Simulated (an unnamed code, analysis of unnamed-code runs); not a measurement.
## Preparing LaNbO4 (C2/c) as a host crystal

Aim: the runs on the perfect crystal LaNbO4 (C2/c) that a defect calculation needs first.

Calculated with the unnamed code; plane-wave PAW DFT, LDA; single point of the host's primitive cell on a dense mesh, in the first sound run; inputs show where later runs differ.

### Step 1. Starting point

It takes space group C2/c (No. 15, monoclinic). The conventional cell has a = 7.158 Å, b = 11.267 Å, c = 5.101 Å, α = 90.00°, β = 129.75°, γ = 90.00°. Nearest to La lie 8 O at 2.40 to 2.54 Å. Nb has 6 O at 1.85 to 2.34 Å nearest. Nearest to O lie 2 Nb at 1.93 to 2.34 Å and 2 La at 2.45 to 2.54 Å. Nearest to O lie 1 Nb at 1.85 Å and 2 La at 2.40 to 2.46 Å. Farther neighbours and most contacts between anions are not listed.

### Step 2. Primitive cell on a dense mesh

A dense mesh gives the host's converged energy, against which the supercell's sampling is tested.

The input, dense/input.yaml:

```yaml
crystal:
  lattice:
    - [3.5788235205, -5.6333765809, 0.0346514704]
    - [3.5788235205, 5.6333765809, 0.0346514704]
    - [-3.2996859338, 0.0, 3.8901159243]
  atoms:
    - { symbol: La, position: [0.6314515945, 0.3685484055, 0.75] }
    - { symbol: La, position: [0.3685484055, 0.6314515945, 0.25] }
    - { symbol: Nb, position: [0.0981265334, 0.9018734666, 0.75] }
    - { symbol: Nb, position: [0.9018734666, 0.0981265334, 0.25] }
    - { symbol: O, position: [0.7984677416, 0.7375102928, 0.3019856991] }
    - { symbol: O, position: [0.2624897072, 0.2015322584, 0.1980143009] }
    - { symbol: O, position: [0.2015322584, 0.2624897072, 0.6980143009] }
    - { symbol: O, position: [0.7375102928, 0.7984677416, 0.8019856991] }
    - { symbol: O, position: [0.0562581468, 0.6451411197, 0.8380141581] }
    - { symbol: O, position: [0.3548588803, 0.9437418532, 0.6619858419] }
    - { symbol: O, position: [0.9437418532, 0.3548588803, 0.1619858419] }
    - { symbol: O, position: [0.6451411197, 0.0562581468, 0.3380141581] }
basis:
  ecutwfc: 420
  xc_grid: 2
hamiltonian:
  xc: lda
kpoints:
  mp_grid: { grid: [6, 6, 7] }
scf:
  occupations: { method: fermi_dirac, width: 0.01 }
  max_iter: 80
```

Run with:

```sh
> dft run input.yaml --threads 4 --pin off --max-ram 7536MiB --backend cpu --events-out ev --progress --plain --runs-dir out
```

Numbers of over 12 decimals in the logs are rounded to 6 here.

What it wrote:

```text
Engine: dft, x86_64-unknown-linux-gnu
Pseudopotentials: kind: paw
Pseudopotential: La, paw, valence charge 11, recommended cutoff 420 eV (normal), La.paw
Pseudopotential: Nb, paw, valence charge 13, recommended cutoff 420 eV (normal), Nb.paw
Pseudopotential: O, paw, valence charge 6, recommended cutoff 420 eV (normal), O.paw
Functional definition: SPW92
  exchange = slater_x
  correlation = pw_c
Crystal: 12 atoms, lattice volume = 158.144 Å³
Basis set: ecut = 420 eV, 3079 PW (Γ), exchange–correlation on 90×90×72 points (8 copies of the dense FFT grid, shifted against one another)
Bands: 60, of which v1, the nominal top of the filled ones, is band 48 counted from 1 (47 counted from 0)
Symmetry: 4 space group operations
Space group: C2/c (ITA 15), of the structure as read, at distance tolerance 5.4e-5 Å
k-points: 76 of 252
Non-local potential: La, projectors of the file, l = 0: 3, l = 1: 2, l = 2: 2, l = 3: 3
Non-local potential: Nb, projectors of the file, l = 0: 3, l = 1: 2, l = 2: 2, l = 3: 1
Non-local potential: O, projectors of the file, l = 0: 2, l = 1: 2, l = 2: 1
PAW form: soft (Blöchl's): semilocal exchange-correlation on the pseudo side does not see the compensation charge
PAW frozen core: La, regenerated for the run's functional, and the local potential with it (the file was generated under x = pbe(κ = 0.804, μ = 0.219515), c = pbe(β = 0.066725))
PAW frozen core: Nb, regenerated for the run's functional, and the local potential with it (the file was generated under x = pbe(κ = 0.804, μ = 0.219515), c = pbe(β = 0.066725))
PAW frozen core: O, regenerated for the run's functional, and the local potential with it (the file was generated under x = pbe(κ = 0.804, μ = 0.219515), c = pbe(β = 0.066725))
PAW one-centre angular grid: La, 590 points (default); XC on 64 Gauss nodes
PAW one-centre angular grid: Nb, 590 points (default); XC on 64 Gauss nodes
PAW one-centre angular grid: O, 110 points (default); XC on 64 Gauss nodes
Initial density: superposition of atomic densities (neutral atoms: chi_scale 0, normalization atom), corrected by the library's trained network
Initial wavefunctions: pseudopotential atomic-orbital guess
Functional: x = slater, c = lda
SCF iter   1: F=—  HF=-25498.114180 eV  |F-HF|=—  |Δ(HF+E_count)|=         —  Δρ=1.76e-2  dr2=4.52e-1  ethr=1.77e-3  ⟨swp⟩=6.8  Hψ=18707  notcnv=0  defer=10
preconditioner: auto → Resta (q_TF=auto, 2.511 Å⁻¹)  ε∞=6.0  [insulator: Δε(μ)=3.322 eV  Ē_g=11.552 eV  σ=0.010 eV  W_gap=1.00  n_scr=36 (ndim 8)  ℏωp=25.7 eV  f_vac=0.027  D(μ)=0.00/eV (n_scr^D=0)  ε∞_Penn≈6.0]
SCF iter   2: F=—  HF=-25498.021247 eV  |F-HF|=—  |Δ(HF+E_count)|=   9.29e-2  Δρ=6.35e-3  dr2=4.35e-2  ethr=4.71e-4  ⟨swp⟩=2.6  Hψ=8515  notcnv=0  defer=579
SCF iter   3: F=—  HF=-25498.012809 eV  |F-HF|=—  |Δ(HF+E_count)|=   8.44e-3  Δρ=2.53e-3  dr2=6.34e-3  ethr=4.53e-5  ⟨swp⟩=2.6  Hψ=6930  notcnv=0  defer=199
automatic band count: iteration 3 solves 55 bands in place of 60: the levels show a gap, and the empty bands left out lie too high to hold charge; the band table lists the bands solved (type scf.n_extra_bands for more)
SCF iter   4: F=—  HF=-25498.011473 eV  |F-HF|=—  |Δ(HF+E_count)|=   1.34e-3  Δρ=8.20e-4  dr2=1.04e-3  ethr=6.61e-6  ⟨swp⟩=3.1  Hψ=7140  notcnv=0  defer=199
SCF iter   5: F=—  HF=-25498.011300 eV  |F-HF|=—  |Δ(HF+E_count)|=   1.74e-4  Δρ=2.84e-4  dr2=1.32e-4  ethr=1.08e-6  ⟨swp⟩=2.0  Hψ=6536  notcnv=0  defer=199
SCF iter   6: F=—  HF=-25498.011235 eV  |F-HF|=—  |Δ(HF+E_count)|=   6.41e-5  Δρ=7.99e-5  dr2=1.22e-5  ethr=1.38e-7  ⟨swp⟩=2.0  Hψ=7206  notcnv=0  defer=199
SCF iter   7: F=—  HF=-25498.011238 eV  |F-HF|=—  |Δ(HF+E_count)|=   2.43e-6  Δρ=1.41e-5  dr2=4.27e-7  ethr=1.27e-8  ⟨swp⟩=2.4  Hψ=6770  notcnv=0  defer=199
SCF iter   8: F=-25498.011238 eV  HF=-25498.011238 eV  |F-HF|=5.57e-9  |Δ(HF+E_count)|=   1.48e-7  Δρ=2.92e-6  dr2=1.92e-8  ethr=1.65e-10  ⟨swp⟩=3.0  Hψ=8589  notcnv=0
SCF 1 converged in 8 iterations: F = -25498.011238 eV  dr2 = 1.92e-8
  greatest PAW one-centre occupation: 0.998 electrons in one spin orbital (limit 2), on the Nb atom at site 3 (counted from 0), in its partial waves of l = 0
SCF converged after 8 iterations
Free energy (F): -25498.011238 eV
Harris-Foulkes:  -25498.011238 eV  (|F-HF|=5.57e-9)
Internal energy: -25498.011238 eV  (E = F + TS)
E sigma→0 (E₀):  -25498.011238 eV
Fermi energy:    11.151407 eV
--- Per-component energies (eV) ---
  E_band       = -312.641905
  E_kinetic    = 2576.615139
  E_local      = -5340.342080  (includes V_loc(G=0)·N_el)
  E_nonlocal   = 839.463634
  E_hartree    = 1866.388601
  E_xc         = -1210.038431
  E_vxc        = -1471.610523  (∫ρ·V_xc dr)
  E_paw        = -17594.080867  (= ΣΔE_a)
  E_vpaw       = -649.568260  (= ΣTr[D̂ρ^β])
  E_aug_tail   = 0.020102  (compensation charges beyond the density's cutoff)
  E_ewald      = -6638.309529
  E_core_change = 2.272193  (= ΣΔE_core)
  E_smearing   = -0.000000  (= −TS)
  E_closure    = -0.000000  (closes the sum)
  Σ components = -25498.011238   (vs F -25498.011238, Δ=0.00e0)
```

Run time: 2.6 s. Hardware: 4 threads of AMD EPYC 9R45, shared host; peak memory 1 GiB; 9.7 s of CPU time.

The column dr2 measures how far the density is from self-consistency, as an energy; F and HF (Harris–Foulkes) agree once it is small.

### Step 3. Self-consistent run

This step: plane-wave PAW DFT, LDA; single point of the defect-free supercell, a test of its k-points (unnamed code).

System of this step: LaNbO4 (C2/c). The cell holds 48 atoms: 8 La, 8 Nb and 32 O. Its edges and angles: a = 7.158 Å, b = 11.267 Å, c = 10.202 Å, α = 90.0°, β = 129.8°, γ = 90.0°.

The input, pristine.sampling/input.yaml:

```yaml
crystal:
  lattice:
    - [7.157647041, 0.0, 0.0693029407]
    - [0.0, 11.2667531618, 0.0]
    - [-6.5993718676, 0.0, 7.7802318486]
  atoms:
    - { symbol: La, position: [0.0, 0.3685484055, 0.375] }
    - { symbol: La, position: [0.5, 0.8685484055, 0.375] }
    - { symbol: La, position: [0.0, 0.6314515945, 0.125] }
    - { symbol: La, position: [0.5, 0.1314515945, 0.125] }
    - { symbol: Nb, position: [0.0, 0.9018734666, 0.375] }
    - { symbol: Nb, position: [0.5, 0.4018734666, 0.375] }
    - { symbol: Nb, position: [0.0, 0.0981265334, 0.125] }
    - { symbol: Nb, position: [0.5, 0.5981265334, 0.125] }
    - { symbol: O, position: [0.2679890172, 0.4695212756, 0.1509928496] }
    - { symbol: O, position: [0.7679890172, 0.9695212756, 0.1509928496] }
    - { symbol: O, position: [0.2320109828, 0.9695212756, 0.0990071504] }
    - { symbol: O, position: [0.7320109828, 0.4695212756, 0.0990071504] }
    - { symbol: O, position: [0.2320109828, 0.0304787244, 0.3490071505] }
    - { symbol: O, position: [0.7320109828, 0.5304787244, 0.3490071505] }
    - { symbol: O, position: [0.2679890172, 0.5304787244, 0.4009928495] }
    - { symbol: O, position: [0.7679890172, 0.0304787244, 0.4009928495] }
    - { symbol: O, position: [0.3506996332, 0.2944414864, 0.419007079] }
    - { symbol: O, position: [0.8506996332, 0.7944414864, 0.419007079] }
    - { symbol: O, position: [0.1493003668, 0.7944414864, 0.330992921] }
    - { symbol: O, position: [0.6493003668, 0.2944414864, 0.330992921] }
    - { symbol: O, position: [0.1493003668, 0.2055585136, 0.080992921] }
    - { symbol: O, position: [0.6493003668, 0.7055585136, 0.080992921] }
    - { symbol: O, position: [0.3506996332, 0.7055585136, 0.169007079] }
    - { symbol: O, position: [0.8506996332, 0.2055585136, 0.169007079] }
    - { symbol: La, position: [0.0, 0.3685484055, 0.875] }
    - { symbol: La, position: [0.5, 0.8685484055, 0.875] }
    - { symbol: La, position: [0.0, 0.6314515945, 0.625] }
    - { symbol: La, position: [0.5, 0.1314515945, 0.625] }
    - { symbol: Nb, position: [0.0, 0.9018734666, 0.875] }
    - { symbol: Nb, position: [0.5, 0.4018734666, 0.875] }
    - { symbol: Nb, position: [0.0, 0.0981265334, 0.625] }
    - { symbol: Nb, position: [0.5, 0.5981265334, 0.625] }
    - { symbol: O, position: [0.2679890172, 0.4695212756, 0.6509928496] }
    - { symbol: O, position: [0.7679890172, 0.9695212756, 0.6509928496] }
    - { symbol: O, position: [0.2320109828, 0.9695212756, 0.5990071504] }
    - { symbol: O, position: [0.7320109828, 0.4695212756, 0.5990071504] }
    - { symbol: O, position: [0.2320109828, 0.0304787244, 0.8490071505] }
    - { symbol: O, position: [0.7320109828, 0.5304787244, 0.8490071505] }
    - { symbol: O, position: [0.2679890172, 0.5304787244, 0.9009928496] }
    - { symbol: O, position: [0.7679890172, 0.0304787244, 0.9009928496] }
    - { symbol: O, position: [0.3506996332, 0.2944414864, 0.919007079] }
    - { symbol: O, position: [0.8506996332, 0.7944414864, 0.919007079] }
    - { symbol: O, position: [0.1493003668, 0.7944414864, 0.830992921] }
    - { symbol: O, position: [0.6493003668, 0.2944414864, 0.830992921] }
    - { symbol: O, position: [0.1493003668, 0.2055585136, 0.580992921] }
    - { symbol: O, position: [0.6493003668, 0.7055585136, 0.580992921] }
    - { symbol: O, position: [0.3506996332, 0.7055585136, 0.669007079] }
    - { symbol: O, position: [0.8506996332, 0.2055585136, 0.669007079] }
basis:
  ecutwfc: 420
  xc_grid: 2
hamiltonian:
  xc: lda
kpoints:
  mp_grid: { grid: [1, 1, 1] }
scf:
  occupations: { method: fermi_dirac, width: 0.01 }
  max_iter: 80
```

What it wrote:

```text
[...]
Crystal: 48 atoms, lattice volume = 632.578 Å³
Basis set: ecut = 420 eV, 12307 PW (Γ), exchange–correlation on 96×160×144 points (8 copies of the dense FFT grid, shifted against one another)
Bands: 240, of which v1, the nominal top of the filled ones, is band 192 counted from 1 (191 counted from 0)
Symmetry: 16 space group operations
[...]
k-points: 1
[...]
SCF iter   1: F=—  HF=-101990.620667 eV  |F-HF|=—  |Δ(HF+E_count)|=         —  Δρ=1.59e-2  dr2=1.40e0  ethr=1.77e-3  ⟨swp⟩=7.0  Hψ=965  notcnv=0  defer=12
[...]
SCF iter   8: F=-101990.284678 eV  HF=-101990.284678 eV  |F-HF|=2.00e-8  |Δ(HF+E_count)|=   8.08e-7  Δρ=3.14e-6  dr2=9.05e-8  ethr=1.65e-10  ⟨swp⟩=3.0  Hψ=516  notcnv=0
SCF 1 converged in 8 iterations: F = -101990.284678 eV  dr2 = 9.05e-8
[...]
SCF converged after 8 iterations
Free energy (F): -101990.284678 eV
[...]
Internal energy: -101990.284678 eV  (E = F + TS)
E sigma→0 (E₀):  -101990.284678 eV
Fermi energy:    11.160466 eV
[...]
```

Run time: 1.2 s. Hardware: 4 threads; peak memory 0.92 GiB; 3.9 s of CPU time.

This step gave:

| Quantity | Value |
| --- | --- |
| energy over dense mesh | 0.03667 eV/atom |

(Continued in part 2 of 3.)

[Logs are printed without paths, hosts, clocks, repeated set-up lines and the standing remarks that a program may print on its own settings, such as how far it seeks lower states.]

[Hosts, paths, dates, database ids (printed as entryN), source tags and the programs' standing remarks are cut or masked in the printed files.]

[Runs of the host that timed out are not shown.]

[For some hosts the program warned that the k-mesh of the response run may be too coarse for force constants and the static dielectric constant; such warnings are not always shown.]
